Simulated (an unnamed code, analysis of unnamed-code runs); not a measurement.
# The vacancy V_O (site 2) in Li3VO4 (Pmn2_1) at charge +1, part 2 of 2

Wanted: the geometry of V_O (site 2) at charge +1 in Li3VO4 (Pmn2_1), and the states that it brings. We take a cell of 64 host atoms with 1 O taken out.

unnamed code; plane-wave PAW DFT, r2SCAN; relaxation and single points of a defect supercell at fixed charge in a uniform background.

So far: Starting point; Relaxation, r2SCAN.

## (2) Relaxation, r2SCAN (continued)

Level of this step: plane-wave PAW DFT, r2SCAN; relaxation of all atoms of a defect supercell at fixed charge in a uniform background (unnamed code).

The steps of the relaxation:

| step | energy less that of the first step (eV) | largest force component (eV/Å) |
| --- | --- | --- |
| 1 | 0.0000 | 6.4503 |
| 2 | -2.9359 | 2.6245 |
| 3 | -3.9234 | 0.4362 |
| 4 | -4.0298 | 0.2373 |
| 5 | -4.0630 | 0.0719 |
| 6 | -4.0657 | 0.0117 |
| 7 | -4.0658 | 0.0033 |

The atoms that moved most (Å, from the sites as typed, ahead of the random displacement, the mean shift of all atoms taken out):

| atom | dx | dy | dz | length |
| --- | --- | --- | --- | --- |
| Li20 | 0.000 | 0.053 | 0.570 | 0.572 |
| Li5 | -0.270 | 0.192 | -0.104 | 0.347 |
| Li10 | 0.270 | 0.192 | -0.104 | 0.347 |
| V30 | 0.000 | -0.200 | -0.056 | 0.207 |
| O54 | 0.000 | 0.000 | -0.128 | 0.128 |
| Li17 | 0.000 | 0.028 | -0.094 | 0.098 |
| Li8 | -0.045 | 0.031 | 0.024 | 0.060 |
| Li11 | 0.045 | 0.031 | 0.024 | 0.060 |

The largest force component ends at 0.0033 eV/Å, within the tolerance of 0.01 eV/Å. The energy fell by 4.07 eV, counted from the randomly displaced start.

Neighbours of the ideal centre at the end:

| atom | distance (Å) |
| --- | --- |
| V30 | 1.931 |
| Li5 | 2.296 |
| Li10 | 2.307 |
| Li20 | 2.553 |
| O62 | 2.795 |
| O45 | 2.862 |
| O50 | 2.869 |
| Li17 | 3.054 |

## (3) Levels and charges at this geometry

This run also reports how far each state near the gap is spread, and the spin density at the nuclei.

qp1_M1.point/input.yaml

```yaml
crystal:
  checkpoint: "../qp1_M1.relax_smeared.run"
  host: checkpoint
total_charge: 1
basis:
  ecutwfc: 500
  xc_grid: 2
hamiltonian:
  xc: r2scan
kpoints:
  mp_grid: { grid: [1, 1, 1] }
magnetization:
  spin_polarized: true
  initial_magnetization: 1
  spin_locking: { lock_magnetization: hard }
scf:
  occupations: { method: fermi_dirac, width: 0.01 }
  max_iter: 80
output:
  forces: true
  eigenvalues: true
  charged_corrections:
    epsilon: [3.25, 3.13, 3.33]
    static_epsilon: [6.65, 6.29, 7.7]
    defect_position: [0.370267, 0.554611, 0.315656]
  eigenstates: { localisation: true }
  populations: true
  efg: {}
  band_densities: [{ bands: [v1, v1] }, { bands: [c1, c1] }]
  write_density: true
  write_potential: true
  volumetric_format: npy
checkpoint:
  read: "../qp1_M1.relax_smeared.run"
  write: "../qp1_M1.point.run"
  compress: false
  write_wavefunctions: false
  write_every: 100000
```

On the command line:

```sh
> dft run input.yaml --threads 4 --pin off --max-ram 7536MiB --backend cpu --events-out ev --progress --plain --runs-dir out
```

Numbers of over 12 decimals in the logs are rounded to 6 here.

What it wrote:

```text
[...]
crystal.checkpoint: the structure is that of <dir>, a `relax` run, at its step 7: its result, under r2scan at a charge of 1 e; 63 atoms read, 0 with a starting moment; crystal.structure_sha256 for this input is
[...]
Crystal: 63 atoms, lattice volume = 669.959 Å³
Basis set: ecut = 500 eV, 16981 PW (Γ), exchange–correlation on 144×144×144 points (8 copies of the dense FFT grid, shifted against one another)
Bands: 244, of which v1, the nominal top of the filled ones, is band 181 counted from 1 (180 counted from 0)
Symmetry: 1 space group operations
[...]
k-points: 1
[...]
Stability of the state it starts from, as read at its close in the collinear treatment: not read, because the mixer in use, unlike msr1, does not test its closes by its own steps (another_mixer); its run was given moments
Starting moments: Σ|m| = 1 μB on 63 of 63 sites; this step starts from the density that it was given
[...]
SCF iter   1: F=—  HF=-45968.919465 eV  |F-HF|=—  |Δ(HF+E_count)|=         —  Δρ=8.09e-7 (↑8.05e-7 ↓8.09e-7)  dr2=1.72e-8  dr2_τ=2.46e-10  dr2_m=1.08e-11  M=1.000 μB ∫|m|=1.249 μB  β_m=1.20  ethr=1.50e-11  ⟨swp⟩=3.5  Hψ=1191  notcnv=0
[...]
SCF iter   2: F=-45968.919465 eV  HF=-45968.919465 eV  |F-HF|=6.04e-10  |Δ(HF+E_count)|=  4.66e-10  Δρ=3.67e-7 (↑3.65e-7 ↓3.67e-7)  dr2=3.47e-9  dr2_τ=9.54e-11  dr2_m=1.81e-12  M=1.000 μB ∫|m|=1.249 μB  ethr=4.76e-12  ⟨swp⟩=6.0  Hψ=1828  notcnv=0
SCF 1 converged in 2 iterations: F = -45968.919465 eV  dr2 = 3.47e-9
[...]
this state was not tested for a lower state beside it, because the mixer in use, unlike msr1, does not test its closes by its own steps (another_mixer; see scf.mixing.algorithm and scf.lower_state_search)
SCF converged after 2 iterations
Magnetization: 1.0000 μB (181.0000 up, 180.0000 down)
Absolute magnetization: 1.2502 μB (∫|ρ↑−ρ↓|, with the PAW one-centre terms)
[...]
Per-site moments (μB) at R_I (Å): [(3.357107010713704e-5, 0.800640), (-8.97884119471783e-5, 0.799169), (-0.000135368, 0.801715), [... 60 left out ...]
Free energy (F): -45968.919465 eV
[...]
Internal energy: -45968.919465 eV  (E = F + TS)
E sigma→0 (E₀):  -45968.919465 eV
Fermi energy:    5.262774 (↑ 5.388114, ↓ 4.491230) eV
[...]
--- Forces (eV/Å), atoms counted from 1 ---
  atom   1  Li    -0.00037612    -0.00032527     0.00003038
  atom   2  Li    -0.00008220     0.00002120    -0.00004196
  [... 2 atoms left out ...]
  atom   5  Li     0.00049721    -0.00148036    -0.00030580
  [... 4 atoms left out ...]
  atom  10  Li    -0.00046718    -0.00160631    -0.00040113
  [... 6 atoms left out ...]
  atom  17  Li    -0.00020531    -0.00155925     0.00050012
  [... 2 atoms left out ...]
  atom  20  Li     0.00001569     0.00243922    -0.00037190
  [... 9 atoms left out ...]
  atom  30  V     -0.00117058     0.00120503    -0.00233484
  [... 6 atoms left out ...]
  atom  37  O     -0.00022333    -0.00029636     0.00113920
  atom  38  O      0.00028608    -0.00002936     0.00096263
  [... 6 atoms left out ...]
  atom  45  O     -0.00003615    -0.00039965     0.00022343
  [... 4 atoms left out ...]
  atom  50  O      0.00076743    -0.00080708     0.00050671
  [... 11 atoms left out ...]
  atom  62  O      0.00021924     0.00023277     0.00044449
  [... 1 atom left out ...]
  max |Σ_I F_I| component: 1.01e-3 eV/Å
--- PAW observables at the nuclei: V_zz in 10²¹ V/m², potentials from the cell's mean, atoms counted from 1 ---
  [... 8 lines on atoms farther from the defect left out ...]
  atom   5  Li V_zz =    +0.376328   η = 0.1538   by run symmetry: allowed
            electrostatic potential = -168.286976 V   contact ρ = 94.235423 e/Å³   contact ρ_s (e/Å³): all electrons +0.000644, valence +0.000530
  [... 8 lines on atoms farther from the defect left out ...]
  atom  10  Li V_zz =    +0.376298   η = 0.1541   by run symmetry: allowed
[...]
atom  17  Li V_zz =    -0.095946   η = 0.6664   by run symmetry: allowed
[...]
atom  20  Li V_zz =    +0.278245   η = 0.6004   by run symmetry: allowed
[...]
atom  30  V  V_zz =   +12.569826   η = 0.1606   by run symmetry: allowed
[...]
atom  37  O  V_zz =    +2.137945   η = 0.2489   by run symmetry: allowed
[...]
atom  38  O  V_zz =    +2.137936   η = 0.2491   by run symmetry: allowed
[...]
atom  45  O  V_zz =    +3.650522   η = 0.5421   by run symmetry: allowed
[...]
atom  50  O  V_zz =    +3.650688   η = 0.5417   by run symmetry: allowed
[...]
atom  62  O  V_zz =    +3.806055   η = 0.6893   by run symmetry: allowed
[...]
F Makov-Payne    = n/a  (the rows are of the electrons' constant alone; dft place-levels tells what screens the charge)
[...]
--- Band table (eV) ---
[...]
--- Löwdin populations: 63 sites ---
  site symbol       q [e]    m [muB]
     0     Li      2.2465     0.0001
     1     Li      2.2476     0.0013
  [... 2 atoms left out ...]
     4     Li      2.2346     0.0141
  [... 4 atoms left out ...]
     9     Li      2.2346     0.0141
  [... 6 atoms left out ...]
    16     Li      2.2505     0.0045
  [... 2 atoms left out ...]
    19     Li      2.2345     0.0077
  [... 9 atoms left out ...]
    29      V     11.7362     0.9798
  [... 6 atoms left out ...]
    36      O      6.8687     0.0044
    37      O      6.8687     0.0044
  [... 6 atoms left out ...]
    44      O      6.8177    -0.0291
  [... 4 atoms left out ...]
    49      O      6.8176    -0.0291
  [... 11 atoms left out ...]
    61      O      6.8122    -0.0351
  [... 1 atom left out ...]
  spilling = 0.005770 (of n_electrons = 361.000000)
--- Band densities, each state counted as filled ---
  window                                       electrons  max residual (eV)  cut levels
  bands: [v1, v1]                    1.000000 + 1.000000             3.7e-5           0
  bands: [c1, c1]                    1.000000 + 1.000000             3.7e-5           0
```

Wall time 20 s (4 threads of Intel Xeon Platinum 8488C (Sapphire Rapids), shared host); peak memory 1.7 GiB; 74 s of CPU time.

States next to the filling edge at the first k-point, on the run's own zero (eigenstates.tsv). The participation number counts the atoms that a state is spread over, of 63; bands count from 0.

| spin | band | energy (eV) | occupation | participation | largest share on | share |
| --- | --- | --- | --- | --- | --- | --- |
| down | 174 | 2.497 | 1.00 | 18.7 | O42 | 0.10 |
| down | 175 | 2.535 | 1.00 | 26.5 | O55 | 0.06 |
| down | 176 | 2.542 | 1.00 | 22.3 | O53 | 0.09 |
| down | 177 | 2.598 | 1.00 | 21.6 | O46 | 0.08 |
| down | 178 | 2.618 | 1.00 | 16.3 | O53 | 0.15 |
| down | 179 | 2.627 | 1.00 | 17.3 | O46 | 0.13 |
| down | 180 | 6.352 | 0.00 | 2.5 | V30 | 0.63 |
| down | 181 | 6.938 | 0.00 | 1.8 | V30 | 0.73 |
| down | 182 | 6.978 | 0.00 | 2.0 | V30 | 0.69 |
| down | 183 | 7.157 | 0.00 | 4.1 | V31 | 0.46 |
| down | 184 | 7.159 | 0.00 | 4.7 | V31 | 0.43 |
| up | 175 | 2.531 | 1.00 | 26.4 | O34 | 0.06 |
| up | 176 | 2.541 | 1.00 | 23.0 | O53 | 0.09 |
| up | 177 | 2.597 | 1.00 | 21.5 | O46 | 0.08 |
| up | 178 | 2.616 | 1.00 | 16.2 | O53 | 0.15 |
| up | 179 | 2.626 | 1.00 | 17.4 | O46 | 0.13 |
| up | 180 | 4.174 | 1.00 | 2.0 | V30 | 0.70 |
| up | 181 | 6.603 | 0.00 | 1.9 | V30 | 0.72 |
| up | 182 | 6.643 | 0.00 | 1.9 | V30 | 0.71 |
| up | 183 | 7.149 | 0.00 | 7.5 | V31 | 0.27 |
| up | 184 | 7.156 | 0.00 | 4.8 | V31 | 0.42 |
| up | 185 | 7.180 | 0.00 | 6.8 | V31 | 0.33 |

Under r2SCAN at the zone centre alone, the highest filled state is spin up, spread over 2 of 63 atoms, and the lowest empty one, 2.18 eV above it, is spin down, spread over 2 of 63 atoms.

Löwdin populations of the atoms near the centre, and their excess over far atoms of the same element, which can also hold differences between inequivalent host sites (the log counts sites from 0):

| atom | distance from the centre (Å) | electrons | excess |
| --- | --- | --- | --- |
| V30 | 1.93 | 11.736 | 0.166 |
| Li5 | 2.30 | 2.235 | -0.011 |
| Li10 | 2.31 | 2.235 | -0.011 |
| Li20 | 2.55 | 2.235 | -0.011 |
| O62 | 2.80 | 6.812 | -0.035 |
| O45 | 2.86 | 6.818 | -0.029 |
| O50 | 2.87 | 6.818 | -0.029 |
| Li17 | 3.05 | 2.251 | 0.005 |

The largest moments in the atoms' spheres: V30 0.49, O62 -0.04, O50 -0.03, O45 -0.03, O61 0.00, O38 0.00 μB.

Contact couplings A = (2/3) μ0 ge μB gN μN ρs / (2S h), for each element's most abundant magnetic isotope:

| atom | isotope | distance from the centre (Å) | contact spin density (e/Å³) | A (MHz) |
| --- | --- | --- | --- | --- |
| V30 | 51V | 1.93 | 6.36 | 1109.7 |
| O61 | 17O | 3.15 | 0.0788 | -7.1 |
| V31 | 51V | 4.68 | 0.0310 | 5.4 |
| O41 | 17O | 3.16 | 0.0387 | -3.5 |
| O33 | 17O | 3.16 | 0.0387 | -3.5 |
| O38 | 17O | 3.15 | 0.0355 | -3.2 |
| O37 | 17O | 3.13 | 0.0355 | -3.2 |
| O62 | 17O | 2.80 | -0.0309 | 2.8 |
| O50 | 17O | 2.87 | -0.0258 | 2.3 |
| O45 | 17O | 2.86 | -0.0257 | 2.3 |

Spin density in the bc plane at fractional x = 0.370, through the centre, with atoms of Li and O within 0.45 Å of it.

Values in units of 1e-2 e/Å³, 13 rows by 16 columns, each cell a mean:
```
0.0 0.0 0.0 0.0 0.0 0.0 0.0 0.0 0.0 0.0 0.0 0.0 0.0 0.0 0.0 0.0
0.0 0.0 0.0 0.0 0.0 0.0 0.0 0.0 0.0 0.0 0.0 0.0 0.0 0.0 0.0 0.0
0.0 0.0 0.0 0.0 0.0 0.0 0.0 0.0 0.0 0.0 0.0 0.0 0.0 0.0 0.0 0.0
0.0 0.0 0.0 0.0 0.0 0.0 0.0 0.0 0.0 0.0 0.0 0.0 0.0 0.0 0.0 0.0
0.0 0.0 0.0 0.0 0.0 0.0 0.0 0.0 0.0 0.0 0.0 0.0 0.0 0.0 0.0 0.0
0.0 0.0 0.0 0.0 0.0 0.0 0.0 0.0 0.0 0.0 0.0 0.0 0.4 0.2 0.0 0.0
0.0 0.0 0.0 0.0 0.0 0.0 0.0 0.0 0.1 0.2 0.1 0.0 0.1 0.1 0.0 0.0
0.0 0.0 0.0 0.0 0.0 0.0 0.1 0.2 0.6 1.0 0.8 0.4 0.1 0.0 0.0 0.0
0.0 0.0 0.0 0.0 0.0 0.0 0.2 0.7 1.8 2.9 2.4 1.0 0.3 0.1 0.0 0.0
0.0 0.0 0.0 0.0 0.0 0.0 0.3 1.0 2.5 3.7 2.5 0.8 0.2 0.0 0.0 0.0
0.0 0.0 0.0 0.0 0.0 0.0 0.1 0.5 1.3 1.5 0.8 0.1 0.0 0.0 0.0 0.0
0.0 0.0 0.0 0.0 0.1 0.5 0.0 0.1 0.3 0.3 0.1 0.0 0.0 0.0 0.0 0.0
0.0 0.0 0.0 0.0 0.1 0.2 0.0 0.0 0.0 0.0 0.0 0.0 0.0 0.0 0.0 0.0
```
Columns run along b (9.6 Å), rows up along c (9.6 Å). Atoms in or near the plane, at fractional coordinates: Li at (0.13, 0.46), Li at (0.63, 0.95), Li at (0.35, 0.29), Li at (0.88, 0.79), Li at (0.13, 0.04), Li at (0.64, 0.58), Li at (0.38, 0.71), Li at (0.89, 0.21), O at (0.33, 0.09), O at (0.83, 0.58), O at (0.06, 0.81).

Electrostatic potential energy in the bc plane at fractional x = 0.370, through the centre, with atoms of Li and O within 0.45 Å of it. With pseudopotentials it is smooth inside the atoms' cores, unlike the true potential.

Ten even steps from '0' (-23 eV) to '9' (9 eV), each cell a mean:
```
874479999999999830159999999
988899999999999842479999999
855899999999999987899999999
200399999999999999999987899
000499999877899999999852487
413899999622589999999721388
999999998400489999999854799
999999998634799999999988999
999999999888999988899768999
999999999999999745785004999
999878999999998513782004999
997324899999998645897348999
995103899999998878999999999
997336999999999999999999999
998889999999999999999999999
999999998889999999999999999
999999974468999999999998778
999999852268999999999985237
999999864589999999999972016
999999988899999999999985358
999999985699999999999998889
998889820079999999999999999
974368700079999988889999999
851158953699999863379999999
```
Columns run along b (9.6 Å; values clipped at the 3rd and 97th percentile), rows up along c (9.6 Å). Atoms in or near the plane, at fractional coordinates: Li at (0.13, 0.46), Li at (0.63, 0.95), Li at (0.35, 0.29), Li at (0.88, 0.79), Li at (0.13, 0.04), Li at (0.64, 0.58), Li at (0.38, 0.71), Li at (0.89, 0.21), O at (0.33, 0.09), O at (0.83, 0.58), O at (0.06, 0.81).

Valence density in the bc plane at fractional x = 0.370, through the centre, with atoms of Li and O within 0.45 Å of it. It is the smooth field of the valence electrons, not physical close to the nuclei.

Ten steps, logarithmic in the rise over the least value, from '_' (0.0 e/Å³) to '@' (6.5 e/Å³), each cell a mean:
```
__::====....::------::..::::::::**@@%%--..____________
::----::..............::------::==##++......________..
++****++--..________..::======--........::....____..::
##@@@@##==..________..::--==--::..__..::::::..::..::==
%%@@@@##==..________..::::::::..____..::::::==**++--++
##%%##++::..______::**##--....________....::**##++::==
======::..........++%%%%==....__________....--==::..::
............::::::--**++::........____....::--::......
________..::--==--::......::::::......::==++**++--..__
________..::====--::..__..::::--++==::--**%%%%##==::__
______..::::----::..____....::==##++--==##@@@@##==..__
....::**##==::....__________..::==--::--**##**++--....
::::==%%@@++....____________________..::--==--::::..::
------++**::......______________________..........::--
==--::......::::....__________________________..::--==
--::..__....::::::..__________________________..::--==
::..______..::::====::________________________..::::::
..________....--****::______________________..==##**::
..__________..::==--..________________......::**@@##::
........____..::----::..____________..::----::==**==..
::::::..__..--++****==::..________..::--====--::......
::::::....::++##@@%%++--..________..::--====--........
..::++**----++%%@@%%++::..________..::------::..____..
..--####==::==**##**==::........--**++--::....________
```
Columns run along b (9.6 Å), rows up along c (9.6 Å). Atoms in or near the plane, at fractional coordinates: Li at (0.13, 0.46), Li at (0.63, 0.95), Li at (0.35, 0.29), Li at (0.88, 0.79), Li at (0.13, 0.04), Li at (0.64, 0.58), Li at (0.38, 0.71), Li at (0.89, 0.21), O at (0.33, 0.09), O at (0.83, 0.58), O at (0.06, 0.81).

From the caveats of place-levels on the r2SCAN run of this state at the zone centre alone, each cut to its opening words:

- charge +1 (1 μB): its only k-point is the zone centre, where a defect's energies can be off by tenths of an eV or more
- charge +1 (1 μB): the far atoms show a dipole or second moment of the defect's charge, for which the correction takes or leaves out 0.066 eV: further moments aren't read, and [...]
- charge +1 (1 μB): flagged: stability check not made

## (4) Summary of results

```json
{
  "charge": "+1",
  "total moment": "1.00 μB, locked in the input",
  "energy gained in the first finished relaxation of this state as set up": "4.07 eV, from the randomly displaced start",
  "largest displacement from the ideal sites": "0.57 Å",
  "atoms nearest to the centre": "V 1.93, Li 2.30, Li 2.31, Li 2.55, O 2.80, O 2.86, O 2.87 Å",
  "correction by place-levels, image charge and alignment (r2SCAN)": "0.20 eV",
  "highest filled state at the first k-point": "spin up, spread over 2 of 63 atoms",
  "lowest empty state at the first k-point": "2.18 eV above it, spin down, spread over 2 of 63 atoms",
  "largest contact hyperfine coupling": "1110 MHz (51V, V30)"
}
```

What this shows: At charge +1 the cell relaxes by 4.07 eV from its start (a figure that depends in part on that start) in its first finished relaxation; after the last one (r2SCAN) atoms stand up to 0.57 Å from the ideal sites; at the first k-point the highest filled state is spread over 2 of 63 atoms and the lowest empty one lies 2.18 eV above it. place-levels (r2SCAN) holds charge +1 at 1 μB, and puts (+1/0) at 3.07 eV above the valence top, with a gap of 4.45 eV. The energy fell by 4.066 eV from the randomly displaced start; against the sites as typed, Li20 ends farthest off, by 0.57 Å, once the mean shift is taken out. Against a neutral run at the same places, place-levels reads the difference in charge as narrow (1.23 Å where it is widest against the cell, wide from 1.26 Å); the carrier so read can be that of either run. Limits: sampling at the zone centre alone can move energies of charged and open-shell states by tenths of an eV or more in cells of this size; r2SCAN makes the gap too small and tends to spread out bound carriers.

[Logs are printed without paths, hosts, clocks, repeated set-up lines and the standing remarks that a program may print on its own settings, such as how far it seeks lower states.]

[Hosts, paths, dates, database ids (printed as entryN), source tags and the programs' standing remarks are cut or masked in the printed files.]

[A defect's name tells the site on which it was built; relaxed atoms can leave that site.]

[For some hosts the program warned that the k-mesh of the response run may be too coarse for force constants and the static dielectric constant; such warnings are not shown here.]
